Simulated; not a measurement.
# The self-interstitial O_i (8-fold void) in Li2O (Fm-3m) at charge +1

Aim: the structure, spin and electronic states of O_i (8-fold void) in Li2O (Fm-3m) with charge +1. The model is a cell of 81 host atoms with 1 O put in.

Calculated with an electronic-structure code; plane-wave PAW DFT, PBEsol; relaxation and single points of a defect supercell at fixed charge in a uniform background.

### Step 1. The structure

The cell holds 82 atoms: 54 Li and 28 O. Cell: a = 9.712 Å, b = 9.712 Å, c = 9.712 Å, α = 60.0°, β = 60.0°, γ = 60.0°. It derives from Li2O (space group Fm-3m). Nearest the centre at fractional (0.167, 0.833, 0.833): O82 at 0.00 Å, Li16 at 1.98 Å, Li53 at 1.98 Å, Li22 at 1.98 Å, Li26 at 1.98 Å, Li20 at 1.98 Å, Li79 at 1.98 Å, Li8 at 1.98 Å. The cell carries charge +1.

Known beforehand: the electronic dielectric constant, 2.94, and the static one, 7.44, from a response run on this crystal (DFPT, PBEsol) at that run's own cell.

The cell's shortest repeat is 9.7 Å.

The total moment is held at 1 μB.

### Step 2. Relaxing the atoms, PBEsol

Random displacements of about 0.05 Å break the site symmetry at the start, so that the relaxation can reach a distorted minimum if there is one. Forces are taken at one point at (¼, ¼, ¼). The cell holds 1 electron fewer than the neutral one, with a uniform background that keeps it neutral on the whole. The electron count is odd, so at least one spin is unpaired; this run locks the moment at 1 μB.

Input file qp1_M1.relax/input.yaml:

```yaml
crystal:
  lattice:
    - [0.0, 6.86718926, 6.86718926]
    - [6.86718926, 0.0, 6.86718926]
    - [6.86718926, 6.86718926, 0.0]
  atoms:
    - { symbol: Li, position: [0.25, 0.25, 0.25] }
    - { symbol: Li, position: [0.08333333, 0.08333333, 0.08333333] }
    - { symbol: O, position: [0.0, 0.0, 0.0] }
    - { symbol: Li, position: [0.25, 0.25, 0.58333333] }
    - { symbol: Li, position: [0.08333333, 0.08333333, 0.41666667] }
    - { symbol: O, position: [0.0, 0.0, 0.33333333] }
    - { symbol: Li, position: [0.25, 0.25, 0.91666667] }
    - { symbol: Li, position: [0.08333333, 0.08333333, 0.75] }
    - { symbol: O, position: [0.0, 0.0, 0.66666667] }
    - { symbol: Li, position: [0.25, 0.58333333, 0.25] }
    - { symbol: Li, position: [0.08333333, 0.41666667, 0.08333333] }
    - { symbol: O, position: [0.0, 0.33333333, 0.0] }
    - { symbol: Li, position: [0.25, 0.58333333, 0.58333333] }
    - { symbol: Li, position: [0.08333333, 0.41666667, 0.41666667] }
    - { symbol: O, position: [0.0, 0.33333333, 0.33333333] }
    - { symbol: Li, position: [0.25, 0.58333333, 0.91666667] }
    - { symbol: Li, position: [0.08333333, 0.41666667, 0.75] }
    - { symbol: O, position: [0.0, 0.33333333, 0.66666667] }
    - { symbol: Li, position: [0.25, 0.91666667, 0.25] }
    - { symbol: Li, position: [0.08333333, 0.75, 0.08333333] }
    - { symbol: O, position: [0.0, 0.66666667, 0.0] }
    - { symbol: Li, position: [0.25, 0.91666667, 0.58333333] }
    - { symbol: Li, position: [0.08333333, 0.75, 0.41666667] }
    - { symbol: O, position: [0.0, 0.66666667, 0.33333333] }
    - { symbol: Li, position: [0.25, 0.91666667, 0.91666667] }
    - { symbol: Li, position: [0.08333333, 0.75, 0.75] }
    - { symbol: O, position: [0.0, 0.66666667, 0.66666667] }
    - { symbol: Li, position: [0.58333333, 0.25, 0.25] }
    - { symbol: Li, position: [0.41666667, 0.08333333, 0.08333333] }
    - { symbol: O, position: [0.33333333, 0.0, 0.0] }
    - { symbol: Li, position: [0.58333333, 0.25, 0.58333333] }
    - { symbol: Li, position: [0.41666667, 0.08333333, 0.41666667] }
    - { symbol: O, position: [0.33333333, 0.0, 0.33333333] }
    - { symbol: Li, position: [0.58333333, 0.25, 0.91666667] }
    - { symbol: Li, position: [0.41666667, 0.08333333, 0.75] }
    - { symbol: O, position: [0.33333333, 0.0, 0.66666667] }
    - { symbol: Li, position: [0.58333333, 0.58333333, 0.25] }
    - { symbol: Li, position: [0.41666667, 0.41666667, 0.08333333] }
    - { symbol: O, position: [0.33333333, 0.33333333, 0.0] }
    - { symbol: Li, position: [0.58333333, 0.58333333, 0.58333333] }
    - { symbol: Li, position: [0.41666667, 0.41666667, 0.41666667] }
    - { symbol: O, position: [0.33333333, 0.33333333, 0.33333333] }
    - { symbol: Li, position: [0.58333333, 0.58333333, 0.91666667] }
    - { symbol: Li, position: [0.41666667, 0.41666667, 0.75] }
    - { symbol: O, position: [0.33333333, 0.33333333, 0.66666667] }
    - { symbol: Li, position: [0.58333333, 0.91666667, 0.25] }
    - { symbol: Li, position: [0.41666667, 0.75, 0.08333333] }
    - { symbol: O, position: [0.33333333, 0.66666667, 0.0] }
    - { symbol: Li, position: [0.58333333, 0.91666667, 0.58333333] }
    - { symbol: Li, position: [0.41666667, 0.75, 0.41666667] }
    - { symbol: O, position: [0.33333333, 0.66666667, 0.33333333] }
    - { symbol: Li, position: [0.58333333, 0.91666667, 0.91666667] }
    - { symbol: Li, position: [0.41666667, 0.75, 0.75] }
    - { symbol: O, position: [0.33333333, 0.66666667, 0.66666667] }
    - { symbol: Li, position: [0.91666667, 0.25, 0.25] }
    - { symbol: Li, position: [0.75, 0.08333333, 0.08333333] }
    - { symbol: O, position: [0.66666667, 0.0, 0.0] }
    - { symbol: Li, position: [0.91666667, 0.25, 0.58333333] }
    - { symbol: Li, position: [0.75, 0.08333333, 0.41666667] }
    - { symbol: O, position: [0.66666667, 0.0, 0.33333333] }
    - { symbol: Li, position: [0.91666667, 0.25, 0.91666667] }
    - { symbol: Li, position: [0.75, 0.08333333, 0.75] }
    - { symbol: O, position: [0.66666667, 0.0, 0.66666667] }
    - { symbol: Li, position: [0.91666667, 0.58333333, 0.25] }
    - { symbol: Li, position: [0.75, 0.41666667, 0.08333333] }
    - { symbol: O, position: [0.66666667, 0.33333333, 0.0] }
    - { symbol: Li, position: [0.91666667, 0.58333333, 0.58333333] }
    - { symbol: Li, position: [0.75, 0.41666667, 0.41666667] }
    - { symbol: O, position: [0.66666667, 0.33333333, 0.33333333] }
    - { symbol: Li, position: [0.91666667, 0.58333333, 0.91666667] }
    - { symbol: Li, position: [0.75, 0.41666667, 0.75] }
    - { symbol: O, position: [0.66666667, 0.33333333, 0.66666667] }
    - { symbol: Li, position: [0.91666667, 0.91666667, 0.25] }
    - { symbol: Li, position: [0.75, 0.75, 0.08333333] }
    - { symbol: O, position: [0.66666667, 0.66666667, 0.0] }
    - { symbol: Li, position: [0.91666667, 0.91666667, 0.58333333] }
    - { symbol: Li, position: [0.75, 0.75, 0.41666667] }
    - { symbol: O, position: [0.66666667, 0.66666667, 0.33333333] }
    - { symbol: Li, position: [0.91666667, 0.91666667, 0.91666667] }
    - { symbol: Li, position: [0.75, 0.75, 0.75] }
    - { symbol: O, position: [0.66666667, 0.66666667, 0.66666667] }
    - { symbol: O, position: [0.166667, 0.833333, 0.833333] }
  host:
    repeats: [3, 3, 3]
    atoms:
      - { symbol: Li, position: [0.75, 0.75, 0.75] }
      - { symbol: Li, position: [0.25, 0.25, 0.25] }
      - { symbol: O, position: [0.0, 0.0, 0.0] }
total_charge: 1
basis:
  ecutwfc: 420
  xc_grid: 2
hamiltonian:
  xc: pbesol
  pseudopotentials: { kind: paw, paw: { folder: soft_1 }, xc_functional: pbe }
kpoints:
  mp_grid: { grid: [1, 1, 1], shift: [0.25, 0.25, 0.25] }
magnetization:
  spin_polarized: true
  initial_magnetization: 1
  spin_locking: { lock_magnetization: hard }
scf:
  occupations: { method: fixed }
  max_iter: 60
output:
  forces: true
  charged_corrections:
    epsilon: 2.94
    static_epsilon: 7.44
    defect_position: [0.166667, 0.833333, 0.833333]
relax:
  f_tol: 0.02
  max_steps: 80
  random_displacement: { amplitude: 0.05, seed: 9352 }
checkpoint:
  write: "../qp1_M1.relax.run"
  compress: false
  write_wavefunctions: true
  write_every: 100000
```

Launch:

```sh
$ dft run input.yaml --threads 4 --pin off --max-ram 7536MiB --backend cpu --events-out ev --progress --plain --runs-dir out
```

Numbers of over 12 decimals in the logs are rounded to 6 here.

What it wrote:

```text
[... repeated set-up lines and file paths are left out, and long positions are rounded to six places ...]
Engine: dft, aarch64-unknown-linux-gnu
Pseudopotentials: kind: paw
Pseudopotential: Li, paw, valence charge 3, recommended cutoff 420 eV (normal), soft_1/Li.paw
Pseudopotential: O, paw, valence charge 6, recommended cutoff 420 eV (normal), soft_1/O.paw
Functional definition: PBEsol
  exchange = pbesol_x
  correlation = pbesol_c
Crystal: 82 atoms, lattice volume = 647.690 Å³
Basis set: ecut = 420 eV, 12627 PW (Γ), exchange–correlation on 144×144×144 points (8 copies of the dense FFT grid, shifted against one another)
Bands: 247, of which v1, the nominal top of the filled ones, is band 165 counted from 1 (164 counted from 0)
Symmetry: 1 space group operations
k-points: 1
Non-local potential: Li, projectors of the file, l = 0: 3, l = 1: 2, l = 2: 1
Non-local potential: O, projectors of the file, l = 0: 2, l = 1: 2, l = 2: 1
PAW form: soft (Blöchl's): semilocal exchange-correlation on the pseudo side does not see the compensation charge
PAW frozen core: O, regenerated for the run's functional, and the local potential with it (the file was generated under x = pbe(κ = 0.804, μ = 0.219515), c = pbe(β = 0.066725))
PAW one-centre angular grid: Li, 110 points (default); XC on 64 Gauss nodes
PAW one-centre angular grid: O, 110 points (default); XC on 64 Gauss nodes
Initial density: superposition of atomic densities (chi_scale 0.1, normalization cell, long waves kept (reshape's long-wave potential 0.39 eV rms))
Starting moments: Σ|m| = 1 μB on 82 of 82 sites
Initial wavefunctions: pseudopotential atomic-orbital guess
Functional: x = pbesol(κ = 0.804, μ = 0.123457), c = pbesol(β = 0.046)
SCF iter   1: F=—  HF=-26746.562506 eV  |F-HF|=—  |Δ(HF+E_count)|=         —  Δρ=3.94e-2 (↑2.91e-2 ↓3.94e-2)  dr2=3.07e1  dr2_m=6.32e-1  M=1.000 μB ∫|m|=1.021 μB  β_m=0.30  ethr=3.10e-3  ⟨swp⟩=4.0  Hψ=1508  notcnv=0  defer=154
preconditioner: auto → Resta (q_TF=auto, 2.437 Å⁻¹)  ε∞=2.9  [insulator: Δε(μ)=0.038 eV  Ē_g=15.535 eV  n_scr=168 (ndim 8)  ℏωp=21.7 eV  f_vac=0.000  ε∞_Penn≈2.9]
spin=Collinear: Resta preconditioning applied to the charge; magnetization (m = ρ↑ − ρ↓) channel mixes plain (no charge-response kernel on spin).
SCF iter   2: F=—  HF=-26743.666762 eV  |F-HF|=—  |Δ(HF+E_count)|=    2.90e0  Δρ=2.58e-2 (↑2.49e-2 ↓2.58e-2)  dr2=1.22e1  dr2_m=2.76e-1  M=1.000 μB ∫|m|=1.064 μB  β_m=0.36  ethr=3.10e-3  ⟨swp⟩=3.0  Hψ=740  notcnv=0  defer=159
SCF iter   3: F=—  HF=-26745.222240 eV  |F-HF|=—  |Δ(HF+E_count)|=    1.56e0  Δρ=2.26e-2 (↑2.23e-2 ↓2.26e-2)  dr2=1.12e1  dr2_m=1.50e-1  M=1.000 μB ∫|m|=1.064 μB  β_m=0.39  ethr=3.10e-3  ⟨swp⟩=2.0  Hψ=681  notcnv=0  defer=159
SCF iter   4: F=—  HF=-26744.689014 eV  |F-HF|=—  |Δ(HF+E_count)|=   5.33e-1  Δρ=1.68e-2 (↑1.54e-2 ↓1.68e-2)  dr2=5.72e0  dr2_m=7.46e-2  M=1.000 μB ∫|m|=1.151 μB  β_m=0.35  ethr=3.10e-3  ⟨swp⟩=2.0  Hψ=681  notcnv=0  defer=158
SCF iter   5: F=—  HF=-26744.882880 eV  |F-HF|=—  |Δ(HF+E_count)|=   1.94e-1  Δρ=1.21e-2 (↑1.21e-2 ↓1.20e-2)  dr2=3.06e0  dr2_m=6.63e-3  M=1.000 μB ∫|m|=1.169 μB  β_m=0.36  ethr=1.74e-3  ⟨swp⟩=2.0  Hψ=511  notcnv=0  defer=159
SCF iter   6: F=—  HF=-26744.610293 eV  |F-HF|=—  |Δ(HF+E_count)|=   2.73e-1  Δρ=8.05e-3 (↑8.05e-3 ↓7.40e-3)  dr2=1.15e0  dr2_m=6.33e-3  M=1.000 μB ∫|m|=1.248 μB  β_m=0.65  ethr=9.31e-4  ⟨swp⟩=1.5  Hψ=511  notcnv=0  defer=154
SCF iter   7: F=—  HF=-26744.882452 eV  |F-HF|=—  |Δ(HF+E_count)|=   2.72e-1  Δρ=1.48e-2 (↑1.41e-2 ↓1.48e-2)  dr2=3.73e0  dr2_m=1.34e-2  M=1.000 μB ∫|m|=1.205 μB  β_m=0.46  ethr=3.48e-4  ⟨swp⟩=2.0  Hψ=565  notcnv=0  defer=160  recentre
SCF iter   8: F=—  HF=-26744.625256 eV  |F-HF|=—  |Δ(HF+E_count)|=   2.57e-1  Δρ=1.16e-2 (↑1.16e-2 ↓8.87e-3)  dr2=2.22e0  dr2_m=7.27e-2  M=1.000 μB ∫|m|=1.379 μB  β_m=0.73  ethr=3.48e-4  ⟨swp⟩=2.0  Hψ=625  notcnv=0  defer=154
SCF iter   9: F=—  HF=-26744.646789 eV  |F-HF|=—  |Δ(HF+E_count)|=   2.15e-2  Δρ=7.26e-3 (↑7.26e-3 ↓3.70e-3)  dr2=6.43e-2  dr2_m=1.71e-1  M=1.000 μB ∫|m|=1.679 μB  β_m=0.73  ethr=3.48e-4  ⟨swp⟩=1.5  Hψ=341  notcnv=0  defer=154
SCF iter  10: F=—  HF=-26744.735737 eV  |F-HF|=—  |Δ(HF+E_count)|=   8.89e-2  Δρ=5.62e-3 (↑4.94e-3 ↓5.62e-3)  dr2=2.32e-1  dr2_m=8.57e-2  M=1.000 μB ∫|m|=1.857 μB  β_m=0.39  ethr=1.96e-5  ⟨swp⟩=2.0  Hψ=565  notcnv=0  defer=161
SCF iter  11: F=—  HF=-26744.796470 eV  |F-HF|=—  |Δ(HF+E_count)|=   6.07e-2  Δρ=4.69e-3 (↑4.14e-3 ↓4.69e-3)  dr2=8.18e-2  dr2_m=9.66e-2  M=1.000 μB ∫|m|=2.201 μB  β_m=0.61  ethr=1.96e-5  ⟨swp⟩=3.0  Hψ=737  notcnv=0  defer=161
SCF iter  12: F=—  HF=-26744.888860 eV  |F-HF|=—  |Δ(HF+E_count)|=   9.24e-2  Δρ=5.50e-3 (↑5.50e-3 ↓3.02e-3)  dr2=3.29e-1  dr2_m=3.33e-2  M=1.000 μB ∫|m|=2.287 μB  β_m=0.39  ethr=1.96e-5  ⟨swp⟩=3.0  Hψ=569  notcnv=0  defer=161
SCF iter  13: F=—  HF=-26745.025584 eV  |F-HF|=—  |Δ(HF+E_count)|=   1.37e-1  Δρ=9.31e-3 (↑8.23e-3 ↓9.31e-3)  dr2=1.27e0  dr2_m=8.73e-2  M=1.000 μB ∫|m|=2.177 μB  β_m=0.64  ethr=1.96e-5  ⟨swp⟩=3.0  Hψ=569  notcnv=0  defer=161  recentre
SCF iter  14: F=—  HF=-26744.872068 eV  |F-HF|=—  |Δ(HF+E_count)|=   1.54e-1  Δρ=6.13e-3 (↑6.13e-3 ↓1.93e-3)  dr2=3.65e-1  dr2_m=2.80e-2  M=1.000 μB ∫|m|=2.194 μB  β_m=0.51  ethr=1.96e-5  ⟨swp⟩=3.0  Hψ=737  notcnv=0  defer=161
[...]
greatest PAW one-centre occupation: 1.000 electrons in one spin orbital (limit 2), on the Li atom at site 52 (counted from 0), in its partial waves of l = 0
relax step   1: F+E_penalty+E_count = -26744.94095810 eV  Δ(F+E_penalty+E_count) = +0.000e0 eV  max|allowed force component| = 1.193e0 eV/Å  Δτ_max = 0.0000 Å  (29 SCF iters, dr2 threshold 1.00e-5 eV, accepted)
[...]
relax step   2: F+E_penalty+E_count = -26745.52660701 eV  Δ(F+E_penalty+E_count) = -5.856e-1 eV  max|allowed force component| = 6.806e-1 eV/Å  Δτ_max = 0.0529 Å  (7 SCF iters, dr2 threshold 8.89e-5 eV, accepted)
relax step   3: F+E_penalty+E_count = -26745.91127747 eV  Δ(F+E_penalty+E_count) = -3.847e-1 eV  max|allowed force component| = 6.176e-2 eV/Å  Δτ_max = 0.0791 Å  (9 SCF iters, dr2 threshold 2.89e-5 eV, accepted)
relax step   4: F+E_penalty+E_count = -26745.89963549 eV  Δ(F+E_penalty+E_count) = +1.164e-2 eV  max|allowed force component| = 2.395e-1 eV/Å  Δτ_max = 0.0501 Å  (13 SCF iters, rejected (line search))
relax step   5: F+E_penalty+E_count = -26745.91257217 eV  Δ(F+E_penalty+E_count) = -1.295e-3 eV  max|allowed force component| = 2.431e-2 eV/Å  Δτ_max = 0.0097 Å  (13 SCF iters, accepted)
[...]
relax step   6: F+E_penalty+E_count = -26745.91290018 eV  Δ(F+E_penalty+E_count) = -3.280e-4 eV  max|allowed force component| = 6.419e-3 eV/Å  Δτ_max = 0.0036 Å  (7 SCF iters, accepted)
NSCF: frozen V_eff on 1 k-points
the band table was solved once a step of the walk had ended and its energy, with any forces and stress, was formed, with the checks that follow a solve (2418 applications of the Hamiltonian). They found nothing against the state; [...]
SCF converged after 7 iterations
Stability checked in part: among states of this total moment the steps that led to this state did not find it unstable. No probe was made; neither looks for a lower state of another moment (fixed_total_moment; see scf.lower_state_search)
Magnetization: 1.0000 μB (165.0000 up, 164.0000 down)
Absolute magnetization: 2.6892 μB (∫|ρ↑−ρ↓|, with the PAW one-centre terms)
Spin contamination: 0.9929 ħ² per cell (⟨S²⟩ above its minimum at these occupations)
Per-site moments (μB) at R_I (Å): [(-0.00017354, 0.817536), (-0.000598792, 0.809259), (-0.256236, 0.806938), [... 79 left out ...]
Free energy (F): -26745.912900 eV
Harris-Foulkes:  -26745.912900 eV  (|F-HF|=2.47e-9)
Internal energy: -26745.912900 eV  (E = F + TS)
E sigma→0 (E₀):  -26745.912900 eV
Fermi energy:    3.010582 (↑ 3.010582, ↓ 3.010233) eV
--- Per-component energies (eV) ---
  E_band       = -4607.439264
  E_kinetic    = 5683.103019
  E_local      = -15776.286810  (includes V_loc(G=0)·N_el)
  E_nonlocal   = 442.081706
  E_hartree    = 5186.117907
  E_xc         = -2504.341049
  E_vxc        = -3223.585606  (∫ρ·V_xc dr)
  E_paw        = -5618.612713  (= ΣΔE_a)
  E_vpaw       = -2105.026580  (= ΣTr[D̂ρ^β])
  E_aug_tail   = 0.037823  (compensation charges beyond the density's cutoff)
  E_ewald      = -14159.000844
  E_core_change = 0.988062  (= ΣΔE_core)
  E_smearing   = -0.000000  (= −TS)
  E_closure    = 0.000000  (closes the sum)
  E_deformation_potential = 17.907993  (in the stress; not in F)
  Σ components = -26745.912900   (vs F -26745.912900, Δ=0.00e0)
--- Forces (eV/Å), atoms counted from 1 ---
  atom   1  Li    -0.00099557    -0.00304641     0.00450236
  atom   2  Li    -0.00094359     0.00456375    -0.00382186
  [... 5 atoms left out ...]
  atom   8  Li    -0.00158961     0.00302138    -0.00517809
  [... 7 atoms left out ...]
  atom  16  Li     0.00066756    -0.00354847     0.00477785
  [... 3 atoms left out ...]
  atom  20  Li     0.00076494     0.00445999    -0.00567758
  [... 1 atom left out ...]
  atom  22  Li    -0.00137969    -0.00619027     0.00627618
  [... 2 atoms left out ...]
  atom  25  Li    -0.00102828    -0.00277031     0.00531897
  atom  26  Li     0.00128878     0.00265150    -0.00443905
  [... 26 atoms left out ...]
  atom  53  Li     0.00048949     0.00383604    -0.00398123
  atom  54  O     -0.00187613    -0.00260859     0.00224360
  [... 24 atoms left out ...]
  atom  79  Li    -0.00026043    -0.00620653     0.00321177
  [... 2 atoms left out ...]
  atom  82  O     -0.00009047     0.00181353    -0.00045114
  max |Σ_I F_I| component: 1.54e-5 eV/Å
--- Charged-cell corrections in eV (Makov–Payne, q = +1.000 e, ε = 7.440) ---
  F (periodic)     = -26745.912900  (uncorrected; the corrections below are reported, never added to it)
  E_corr1          = +0.323047  (monopole, q²α_M/2εL)
  F Makov-Payne    = -26745.589853  (F + E_corr1; no measured alignment; for a localised charge, not one spread in a band: unchecked)
  no potential alignment in this run, which stands beside a crystal: run the host's input off dft write-host-input, and read the two finished runs by dft place-levels (neither reads a slab, a wire or a sheet, whose cell leaves a vacuum)
--- Band table (eV) ---
  k-point 0 ↑: bands = ["-39.3238", "-39.2564", "-39.2558", "-39.2546", [... 239 left out ...] "16.4358", "16.4655", "16.4680", "16.4702"]
  k-point 0 ↓: bands = ["-39.3264", "-39.2593", "-39.2587", "-39.2575", [... 239 left out ...] "16.4390", "16.4695", "16.4760", "16.4789"]
--- Relaxed structure (6 steps of the walk, 5 accepted, 0 SCFs on fresh bases) ---
  F+E_penalty+E_count = -26745.91290018 eV   max|allowed force component| = 6.419e-3 eV/Å
  atoms:
    - { symbol: Li, position: [0.249967, 0.249694, 0.250538] }
    - { symbol: Li, position: [0.084194, 0.085399, 0.085930] }
    [... 5 atoms left out ...]
    - { symbol: Li, position: [0.082912, 0.084834, 0.749901] }
    [... 7 atoms left out ...]
    - { symbol: Li, position: [0.251001, 0.580893, 0.917289] }
    [... 3 atoms left out ...]
    - { symbol: Li, position: [0.082940, 0.749350, 0.085362] }
    [... 1 atom left out ...]
    - { symbol: Li, position: [0.251028, 0.916349, 0.581830] }
    [... 2 atoms left out ...]
    - { symbol: Li, position: [0.250748, 0.916622, 0.917550] }
    - { symbol: Li, position: [0.083169, 0.749110, 0.749627] }
    [... 26 atoms left out ...]
    - { symbol: Li, position: [0.419685, 0.748724, 0.749281] }
    - { symbol: O, position: [0.342678, 0.657525, 0.658285] }
    [... 24 atoms left out ...]
    - { symbol: Li, position: [0.914275, 0.916958, 0.917948] }
    [... 2 atoms left out ...]
    - { symbol: O, position: [0.166942, 0.832902, 0.833539] }
```

The job ended after 1.8 min (4 threads of Arm Neoverse V2, shared host; peak memory 2 GiB).

Step by step:

```
step  energy less that of the first step (eV)  largest force component (eV/Å)
   1                                   0.0000                          1.1925
   2                                  -0.5856                          0.6806
   3                                  -0.9703                          0.0618
   4                                  -0.9587                          0.2395
   5                                  -0.9716                          0.0243
   6                                  -0.9719                          0.0064
```

Relaxation step 4 was tried and not accepted.

The atoms that moved most (Å, from the sites as typed, ahead of the random displacement, the mean shift of all atoms taken out):

```
atom      dx      dy      dz  length
 O54  -0.119   0.003   0.003   0.119
  O3   0.119  -0.002  -0.003   0.119
  O9   0.002  -0.101  -0.002   0.101
 O21   0.003  -0.001  -0.101   0.101
 O36  -0.002   0.002   0.101   0.101
 O48  -0.002   0.100   0.002   0.100
Li40  -0.036   0.020   0.019   0.046
Li56   0.036  -0.020  -0.019   0.046
```

The largest force component ends at 0.0064 eV/Å, within the tolerance of 0.02 eV/Å. The energy fell by 0.97 eV, counted from the randomly displaced start.

Neighbours of O82 at the end:

```
atom  distance (Å)
Li26         1.994
Li25         1.995
Li22         1.996
Li20         1.997
 Li8         1.998
Li16         1.998
Li79         2.004
Li53         2.004
```

(Part 1 of 2 ends here.)

[Logs are printed without paths, hosts, clocks, repeated set-up lines and the standing remarks that a program may print on its own settings, such as how far it seeks lower states.]

[Hosts, paths, dates, database ids (printed as entryN), source tags and the programs' standing remarks are cut or masked in the printed files.]

[A defect's name tells the site on which it was built; relaxed atoms can leave that site.]

[For some hosts the program warned that the k-mesh of the response run may be too coarse for force constants and the static dielectric constant; such warnings are not shown here.]
